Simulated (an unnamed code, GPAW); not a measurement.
# Polarisability and absorbance of two-dimensional GaSe (model structure)

A sheet has no bulk dielectric constant, so the results for GaSe (model structure) are given per area. The cell was made here by substitution or stacking, whether or not such a phase is known. The cell is first relaxed with the unnamed code.

Main program and level: GPAW 26.7.0; DFT, PBE, plane-wave PAW (GPAW data sets), scalar-relativistic, RPA, optical limit.

## Step 1: The structure

The cell holds 4 atoms: 2 Se and 2 Ga. Cell: a = 3.818 Å, b = 3.818 Å, c = 33.478 Å, α = 90.0°, β = 90.0°, γ = 60.0°. All S replaced by Se in a single layer of GaS. Vacuum lies along c. The height across the vacuum is the one that the program set for its solve, not the one typed.

As a file:

```cif
data_structure
_symmetry_space_group_name_H-M 'P 1'
_symmetry_Int_Tables_number 1
_cell_length_a 3.8180
_cell_length_b 3.8180
_cell_length_c 33.4781
_cell_angle_alpha 90.000
_cell_angle_beta 90.000
_cell_angle_gamma 60.000
_cell_volume 422.62
loop_
_atom_site_label
_atom_site_type_symbol
_atom_site_fract_x
_atom_site_fract_y
_atom_site_fract_z
_atom_site_occupancy
Se1 Se 0.00000 0.00000 0.37945 1
Se2 Se 0.33333 0.33333 0.23491 1
Ga3 Ga 0.66667 0.66667 0.34573 1
Ga4 Ga 0.66667 0.66667 0.26863 1
```

## Step 2: Relaxation

The structure was built or cut out here, so it is relaxed before any spectrum is computed.

This step: DFT, PBE, plane-wave PAW, default files, scalar-relativistic, relaxation (unnamed code).

Contents of input.yaml:

```yaml
crystal:
  lattice:
    - [3.8179625987, 0.0, 0.0]
    - [1.9089812993, 3.3064526011, 0.0]
    - [0.0, 0.0, 20.56739631]
  atoms:
    - { symbol: Se, position: [0.0, 0.0, 0.61763827] }
    - { symbol: Se, position: [0.3333333333, 0.3333333333, 0.38236173] }
    - { symbol: Ga, position: [0.6666666667, 0.6666666667, 0.56274955] }
    - { symbol: Ga, position: [0.6666666667, 0.6666666667, 0.43725045] }
  periodic: [true, true, false]
kpoints:
  mp_grid: { grid: [7, 7, 1] }
scf:
  occupations: { method: fermi_dirac, width: 0.05 }
hamiltonian:
  xc: pbe
output:
  forces: true
  stress: true
relax:
  f_tol: 0.02
  max_steps: 50
  cell: {}
```

Started as:

```sh
dft run input.yaml --threads 1 --pin off --max-ram 4096MiB --backend cpu --events-out ev --progress --plain --runs-dir out
```

Numbers of over 12 decimals in the logs are rounded to 6 here.

What it wrote:

```text
Warning: crystal.periodic: the lattice vector that does not repeat stood 0.000° off the slab's normal, 20.567 Å along it as the deck builds it. The run solves the slab on a vector along the normal, 33.478 Å long, with every atom where it was (on the deck's vector they left 15.73 Å outside them, and the widest stretch free of ions among them is 2.58 Å). A fractional position that the run reports is one of the run's ce [...]
crystal.periodic: the lattice vector that does not repeat stood 0.000° off the slab's normal, 20.567 Å along it as the deck builds it. The run solves the slab on a vector along the normal, 33.478 Å long, with every atom where it was (on the deck's vector they left 15.73 Å outside them, and the widest stretch free of ions among them is 2.58 Å). A fractional position that the run reports is one of the run's cell, which [...]
Engine: dft, aarch64-unknown-linux-gnu
Pseudopotentials: kind: paw
Pseudopotential: Se, paw, valence charge 16, recommended cutoff 420 eV (normal), Se.paw
Pseudopotential: Ga, paw, valence charge 13, recommended cutoff 420 eV (normal), Ga.paw
Functional definition: PBE
  parameter kappa = 0.804
  parameter beta = 0.066725
  exchange = pbe_x(kappa = kappa, mu = beta*pi^2/3)
  correlation = pbe_c(beta = beta)
Crystal: 4 atoms, lattice volume = 422.624 Å³
Basis set: ecut = 420 eV, 8295 PW (Γ), exchange–correlation on 54×54×450 points (8 copies of the dense FFT grid, shifted against one another)
Bands: 35, of which v1, the nominal top of the filled ones, is band 29 counted from 1 (28 counted from 0)
Symmetry: 12 space group operations
Space group: P-3m1 (ITA 164), of the structure as read, at distance tolerance 7.5e-5 Å
k-points: 8 of 49
Non-local potential: Se, projectors of the file, l = 0: 2, l = 1: 2, l = 2: 3, l = 3: 1
Non-local potential: Ga, projectors of the file, l = 0: 2, l = 1: 2, l = 2: 3, l = 3: 1
PAW form: soft (Blöchl's): semilocal exchange-correlation on the pseudo side does not see the compensation charge
PAW one-centre angular grid: Se, 590 points (default); XC on 64 Gauss nodes
PAW one-centre angular grid: Ga, 590 points (default); XC on 64 Gauss nodes
Initial density: superposition of atomic densities (neutral atoms: chi_scale 0, normalization atom), corrected by the library's trained network
Initial wavefunctions: pseudopotential atomic-orbital guess
Functional: x = pbe(κ = 0.804, μ = 0.219515), c = pbe(β = 0.066725)
SCF iter   1: F=—  HF=-18506.502581 eV  |F-HF|=—  |Δ(HF+E_count)|=         —  Δρ=9.24e-4  dr2=4.57e-3  ethr=1.77e-3  ⟨swp⟩=10.0  Hψ=1481  notcnv=0
preconditioner: auto → Resta (q_TF=auto, 1.959 Å⁻¹)  ε∞=1.6  [insulator: Δε(μ)=1.516 eV  Ē_g=14.435 eV  σ=0.050 eV  W_gap=1.00  n_scr=50 (ndim 8)  ℏωp=11.1 eV  f_vac=0.748  D(μ)=0.00/eV (n_scr^D=0)  ε∞_Penn≈1.6  vacuum switching on, ρ_ref=1.5e-2 e/Å³]
SCF iter   2: F=—  HF=-18506.501614 eV  |F-HF|=—  |Δ(HF+E_count)|=   9.66e-4  Δρ=6.08e-4  dr2=2.41e-3  ethr=7.88e-6  ⟨swp⟩=3.0  Hψ=689  notcnv=0  defer=11
SCF iter   3: F=—  HF=-18506.501089 eV  |F-HF|=—  |Δ(HF+E_count)|=   5.26e-4  Δρ=3.04e-4  dr2=3.14e-4  ethr=4.16e-6  ⟨swp⟩=2.1  Hψ=426  notcnv=0  defer=11
SCF iter   4: F=—  HF=-18506.501354 eV  |F-HF|=—  |Δ(HF+E_count)|=   2.65e-4  Δρ=1.51e-4  dr2=9.88e-5  ethr=5.42e-7  ⟨swp⟩=3.0  Hψ=519  notcnv=0  defer=11
SCF iter   5: F=—  HF=-18506.501309 eV  |F-HF|=—  |Δ(HF+E_count)|=   4.46e-5  Δρ=5.44e-5  dr2=9.83e-6  ethr=1.70e-7  ⟨swp⟩=2.9  Hψ=472  notcnv=0  defer=11
SCF iter   6: F=—  HF=-18506.501310 eV  |F-HF|=—  |Δ(HF+E_count)|=   7.83e-7  Δρ=1.43e-5  dr2=6.18e-7  ethr=1.69e-8  ⟨swp⟩=2.8  Hψ=504  notcnv=0  defer=11
SCF iter   7: F=-18506.501311 eV  HF=-18506.501311 eV  |F-HF|=2.66e-8  |Δ(HF+E_count)|=   8.88e-7  Δρ=1.79e-6  dr2=1.79e-8  ethr=1.72e-10  ⟨swp⟩=5.0  Hψ=1456  notcnv=0
SCF 1 converged in 7 iterations: F = -18506.501311 eV  dr2 = 1.79e-8
  greatest PAW one-centre occupation: 1.000 electrons in one spin orbital (limit 2), on the Se atom at site 1 (counted from 0), in its partial waves of l = 2
relax step   1: F+E_penalty+E_count = -18506.50131102 eV  Δ(F+E_penalty+E_count) = +0.000e0 eV  max|allowed force component| = 8.779e-1 eV/Å  Δτ_max = 0.0000 Å  P = +0.916 N/m  Ω = 422.624 Å³  fix = [c, alpha, beta]  reactions: c +0.000 N/m  (7 SCF iters, dr2 threshold 1.00e-7 eV, accepted)
Crystal: 4 atoms, lattice volume = 421.811 Å³
Basis set: ecut = 420 eV, 8259 PW (Γ), exchange–correlation on 54×54×450 points (8 copies of the dense FFT grid, shifted against one another)
Initial density: handed on by an earlier stage of this run
Initial wavefunctions: those handed on with the density
iter 1 solved again at ethr=1.57e-5 eV; its pass at ethr=3.10e-3 eV (dr2=9.08e-3 eV) is discarded
SCF iter   1: F=—  HF=-18506.546558 eV  |F-HF|=—  |Δ(HF+E_count)|=         —  Δρ=2.76e-3  dr2=8.99e-3  ethr=1.57e-5  ⟨swp⟩=2.4  Hψ=1462  notcnv=0
preconditioner: auto → Resta (q_TF=auto, 1.960 Å⁻¹)  ε∞=1.6  [insulator: Δε(μ)=1.785 eV  Ē_g=14.411 eV  σ=0.050 eV  W_gap=1.00  n_scr=50 (ndim 8)  ℏωp=11.1 eV  f_vac=0.750  D(μ)=0.00/eV (n_scr^D=0)  ε∞_Penn≈1.6  vacuum switching on, ρ_ref=1.5e-2 e/Å³]
SCF iter   2: F=—  HF=-18506.546723 eV  |F-HF|=—  |Δ(HF+E_count)|=   1.65e-4  Δρ=1.38e-3  dr2=2.36e-3  ethr=1.55e-5  ⟨swp⟩=1.1  Hψ=281  notcnv=0
SCF iter   3: F=—  HF=-18506.547263 eV  |F-HF|=—  |Δ(HF+E_count)|=   5.40e-4  Δρ=1.41e-4  dr2=1.23e-4  ethr=4.07e-6  ⟨swp⟩=2.2  Hψ=446  notcnv=0
SCF iter   4: F=—  HF=-18506.547225 eV  |F-HF|=—  |Δ(HF+E_count)|=   3.76e-5  Δρ=6.97e-5  dr2=5.84e-5  ethr=2.12e-7  ⟨swp⟩=3.2  Hψ=552  notcnv=0
SCF iter   5: F=—  HF=-18506.547221 eV  |F-HF|=—  |Δ(HF+E_count)|=   4.46e-6  Δρ=2.81e-5  dr2=2.88e-6  ethr=1.01e-7  ⟨swp⟩=2.1  Hψ=326  notcnv=0
SCF iter   6: F=—  HF=-18506.547219 eV  |F-HF|=—  |Δ(HF+E_count)|=   1.76e-6  Δρ=1.11e-5  dr2=5.79e-7  ethr=6.90e-10  ⟨swp⟩=6.8  Hψ=1351  notcnv=0
SCF iter   7: F=-18506.547219 eV  HF=-18506.547219 eV  |F-HF|=1.54e-8  |Δ(HF+E_count)|=   1.60e-7  Δρ=3.75e-6  dr2=6.21e-8  ethr=6.90e-10  ⟨swp⟩=4.9  Hψ=894  notcnv=0
SCF 2 converged in 7 iterations: F = -18506.547219 eV  dr2 = 6.21e-8
relax step   2: F+E_penalty+E_count = -18506.54721905 eV  Δ(F+E_penalty+E_count) = -4.591e-2 eV  max|allowed force component| = 2.574e-1 eV/Å  Δτ_max = 0.0732 Å  P = +0.096 N/m  Ω = 421.811 Å³  energy of the carried Pulay correction = +3.353e-5 eV  fix = [c, alpha, beta]  reactions: c +0.000 N/m  (7 SCF iters, dr2 threshold 4.00e-7 eV, accepted)
Crystal: 4 atoms, lattice volume = 424.067 Å³
Basis set: ecut = 420 eV, 8307 PW (Γ), exchange–correlation on 54×54×450 points (8 copies of the dense FFT grid, shifted against one another)
iter 1 solved again at ethr=1.12e-6 eV; its pass at ethr=3.10e-3 eV (dr2=6.51e-4 eV) is discarded
SCF iter   1: F=—  HF=-18506.551195 eV  |F-HF|=—  |Δ(HF+E_count)|=         —  Δρ=6.08e-4  dr2=6.29e-4  ethr=1.12e-6  ⟨swp⟩=3.5  Hψ=1638  notcnv=0
preconditioner: auto → Resta (q_TF=auto, 1.958 Å⁻¹)  ε∞=1.6  [insulator: Δε(μ)=1.681 eV  Ē_g=14.415 eV  σ=0.050 eV  W_gap=1.00  n_scr=50 (ndim 8)  ℏωp=11.1 eV  f_vac=0.750  D(μ)=0.00/eV (n_scr^D=0)  ε∞_Penn≈1.6  vacuum switching on, ρ_ref=1.5e-2 e/Å³]
SCF iter   2: F=—  HF=-18506.551110 eV  |F-HF|=—  |Δ(HF+E_count)|=   8.54e-5  Δρ=3.04e-4  dr2=1.50e-4  ethr=1.08e-6  ⟨swp⟩=2.0  Hψ=324  notcnv=0
SCF iter   3: F=—  HF=-18506.551115 eV  |F-HF|=—  |Δ(HF+E_count)|=   4.93e-6  Δρ=6.54e-5  dr2=9.23e-5  ethr=2.58e-7  ⟨swp⟩=2.5  Hψ=449  notcnv=0
SCF iter   4: F=—  HF=-18506.551096 eV  |F-HF|=—  |Δ(HF+E_count)|=   1.88e-5  Δρ=2.17e-5  dr2=2.22e-6  ethr=1.59e-7  ⟨swp⟩=3.1  Hψ=449  notcnv=0
SCF iter   5: F=-18506.551096 eV  HF=-18506.551096 eV  |F-HF|=1.02e-7  |Δ(HF+E_count)|=   5.52e-7  Δρ=5.59e-6  dr2=1.68e-7  ethr=6.90e-10  ⟨swp⟩=6.2  Hψ=1303  notcnv=0
SCF 3 converged in 5 iterations: F = -18506.551096 eV  dr2 = 1.68e-7
relax step   3: F+E_penalty+E_count = -18506.55109639 eV  Δ(F+E_penalty+E_count) = -3.877e-3 eV  max|allowed force component| = 4.139e-2 eV/Å  Δτ_max = 0.0157 Å  P = +0.105 N/m  Ω = 424.067 Å³  energy of the carried Pulay correction = -5.935e-5 eV  fix = [c, alpha, beta]  reactions: c +0.000 N/m  (5 SCF iters, dr2 threshold 4.00e-7 eV, accepted)
[...]
relax step   4: F+E_penalty+E_count = -18506.55120768 eV  Δ(F+E_penalty+E_count) = -1.113e-4 eV  max|allowed force component| = 5.801e-3 eV/Å  Δτ_max = 0.0023 Å  P = +0.042 N/m  Ω = 424.528 Å³  energy of the carried Pulay correction = -7.825e-5 eV  fix = [c, alpha, beta]  reactions: c +0.000 N/m  (4 SCF iters, dr2 threshold 1.07e-7 eV, accepted)
Initial wavefunctions: pseudopotential atomic-orbital guess (no wavefunctions were taken with the density)
iter 1 solved again at ethr=5.47e-7 eV; its pass at ethr=3.10e-3 eV (dr2=3.17e-4 eV) is discarded
SCF iter   1: F=—  HF=-18506.545594 eV  |F-HF|=—  |Δ(HF+E_count)|=         —  Δρ=1.24e-4  dr2=1.43e-6  ethr=5.47e-7  ⟨swp⟩=5.0  Hψ=2384  notcnv=0
preconditioner: auto → Resta (q_TF=auto, 1.958 Å⁻¹)  ε∞=1.6  [insulator: Δε(μ)=1.668 eV  Ē_g=14.402 eV  σ=0.050 eV  W_gap=1.00  n_scr=50 (ndim 8)  ℏωp=11.1 eV  f_vac=0.750  D(μ)=0.00/eV (n_scr^D=0)  ε∞_Penn≈1.6  vacuum switching on, ρ_ref=1.5e-2 e/Å³]
SCF iter   2: F=—  HF=-18506.549167 eV  |F-HF|=—  |Δ(HF+E_count)|=   3.57e-3  Δρ=6.19e-5  dr2=3.98e-7  ethr=2.46e-9  ⟨swp⟩=3.9  Hψ=658  notcnv=0
SCF iter   3: F=—  HF=-18506.551154 eV  |F-HF|=—  |Δ(HF+E_count)|=   1.99e-3  Δρ=9.06e-6  dr2=4.70e-7  ethr=6.86e-10  ⟨swp⟩=3.2  Hψ=501  notcnv=0
SCF iter   4: F=—  HF=-18506.551267 eV  |F-HF|=—  |Δ(HF+E_count)|=   1.13e-4  Δρ=1.16e-6  dr2=1.68e-9  ethr=6.86e-10  ⟨swp⟩=3.5  Hψ=457  notcnv=0
SCF iter   5: F=—  HF=-18506.551274 eV  |F-HF|=—  |Δ(HF+E_count)|=   6.62e-6  Δρ=2.22e-7  dr2=2.78e-10  ethr=2.90e-12  ⟨swp⟩=3.9  Hψ=665  notcnv=0
SCF iter   6: F=—  HF=-18506.551274 eV  |F-HF|=—  |Δ(HF+E_count)|=   2.08e-7  Δρ=1.09e-7  dr2=4.89e-11  ethr=1.00e-12  ⟨swp⟩=2.2  Hψ=434  notcnv=0
SCF iter   7: F=-18506.551274 eV  HF=-18506.551274 eV  |F-HF|=4.06e-9  |Δ(HF+E_count)|=   8.71e-9  Δρ=2.77e-8  dr2=3.90e-12  ethr=1.00e-12  ⟨swp⟩=8.5  Hψ=1619  notcnv=0
SCF 5 converged in 7 iterations: F = -18506.551274 eV  dr2 = 3.90e-12
relax step   5: F+E_penalty+E_count = -18506.55127384 eV  Δ(F+E_penalty+E_count) = -6.615e-5 eV  max|allowed force component| = 5.797e-3 eV/Å  Δτ_max = 0.0000 Å  P = +0.042 N/m  Ω = 424.528 Å³  fix = [c, alpha, beta]  reactions: c +0.000 N/m  stress off target by 4.20e-2 N/m on what of the cell is left free  SCF on the basis re-selected at this cell (its energy is not comparable with the rows above)  (7 SCF iters)
basis re-selected at this cell: Δ(F+E_penalty+E_count) = -6.615e-5 eV, ΔP = -0.000 N/m vs the last step (what re-selecting the basis moved, of the pressure what is left beyond the Pulay correction that the steps carried, after the strain that the cell walked since its last selection, with what the two solves' SCF thresholds leave and, on support functions, any second-order correction that the steps lacked; it is no m [...]
SCF converged after 7 iterations
Free energy (F): -18506.551274 eV
Harris-Foulkes:  -18506.551274 eV  (|F-HF|=4.06e-9)
Internal energy: -18506.551274 eV  (E = F + TS)
E sigma→0 (E₀):  -18506.551274 eV
Entropy (-TS):   -0.000000 eV (-0.000 meV/atom)
Fermi energy:    -4.888353 eV
--- Per-component energies (eV) ---
  E_band       = -1647.688553
  E_kinetic    = 466.193921
  E_local      = -154637.939536  (includes V_loc(G=0)·N_el)
  E_nonlocal   = -342.141684
  E_hartree    = 76780.604921
  E_xc         = -345.393701
  E_vxc        = -310.566744  (∫ρ·V_xc dr)
  E_paw        = -7800.160639  (= ΣΔE_a)
  E_vpaw       = -384.442776  (= ΣTr[D̂ρ^β])
  E_aug_tail   = -0.001377  (compensation charges beyond the density's cutoff)
  E_ewald      = 67372.286821
  E_smearing   = -0.000000  (= −TS)
  E_closure    = -0.000000  (closes the sum)
  Σ components = -18506.551274   (vs F -18506.551274, Δ=0.00e0)
--- Forces (eV/Å), atoms counted from 1 ---
  atom   1  Se    -0.00000000     0.00000000     0.00570516
  atom   2  Se     0.00000000    -0.00000000    -0.00570516
  atom   3  Ga     0.00000000    -0.00000000    -0.00579716
  atom   4  Ga    -0.00000000     0.00000000     0.00579716
  max |Σ_I F_I| component: 1.17e-17 eV/Å
--- 2D stress c σ (N/m, compression-positive) ---
        0.042041      -0.000000      -0.000000
       -0.000000       0.042041      -0.000000
       -0.000000      -0.000000       0.000000
  P = ½ c Tr σ = 0.0420 N/m
--- Relaxed structure (4 steps of the walk, 4 accepted, 1 SCFs on fresh bases) ---
  F+E_penalty+E_count = -18506.55127384 eV   max|allowed force component| = 5.797e-3 eV/Å   (the final SCF, on the basis selected at the relaxed cell)
  cell:  # Å, volume = 424.5279 Å³
    - [3.826553, 2.8932439457179538e-11, 0]
    - [1.913276, 3.313892, 0]
    - [0, 0, 33.478052]
  atoms:
    - { symbol: Se, position: [1.676899360003209e-17, 9.945747928879841e-17, 0.378701] }
    - { symbol: Se, position: [0.333333, 0.333333, 0.235654] }
    - { symbol: Ga, position: [0.666667, 0.666667, 0.343940] }
    - { symbol: Ga, position: [0.666667, 0.666667, 0.270414] }
```

Run time: 34 s. Hardware: 1 thread of Arm Neoverse V1, shared host; peak memory 0.58 GiB.

With the open boundary the program solves in a cell lengthened to 33.5 Å along the normal; volumes below are of that cell.

Relaxation path:

| step | energy less that of the first step (eV) | largest force component (eV/Å) | volume (Å³) |
| --- | --- | --- | --- |
| 1 | 0.0000 | 0.8779 | 422.62 |
| 2 | -0.0459 | 0.2574 | 421.81 |
| 3 | -0.0498 | 0.0414 | 424.07 |
| 4 | -0.0499 | 0.0058 | 424.53 |
| 5* | -0.0500 | 0.0058 | 424.53 |

Relaxation steps marked * repeat the geometry before them on a plane-wave basis chosen anew for their cell, so energy and pressure can jump there.

The run keeps the 12 symmetry operations that it works with, so distortions that break them were not tested.

| cell as run | before | after | change |
| --- | --- | --- | --- |
| a (Å) | 3.818 | 3.827 | +0.2 % |
| b (Å) | 3.818 | 3.827 | +0.2 % |

The atoms that moved most (Å, along periodic axes as changes of fractional coordinates times the final cell, across vacuum about the mean position):

| atom | dx | dy | dz | length |
| --- | --- | --- | --- | --- |
| Ga3 | 0.000 | 0.000 | -0.060 | 0.060 |
| Ga4 | 0.000 | 0.000 | 0.060 | 0.060 |
| Se2 | 0.000 | 0.000 | 0.025 | 0.025 |
| Se1 | 0.000 | 0.000 | -0.025 | 0.025 |

The relaxed structure:

```xyz
4
Lattice="3.8266 0.0000 0.0000 1.9133 3.3139 0.0000 0.0000 0.0000 33.4781" Properties=species:S:1:pos:R:3
Se    0.0000    0.0000   12.6782
Se    1.9133    1.1046    7.8892
Ga    3.8266    2.2093   11.5144
Ga    3.8266    2.2093    9.0530
```

The relaxation ends with a largest force component of 0.0058 eV/Å.

[end of part 1 of 2]

[Machine, clock and banner lines and Python warnings are left out of the logs.]

[Logs are printed without paths, hosts, clocks, repeated set-up lines and the standing remarks that a program may print on its own settings, such as how far it seeks lower states.]

[Hosts, paths, dates, database ids (printed as entryN), source tags and the programs' standing remarks are cut or masked in the printed files.]
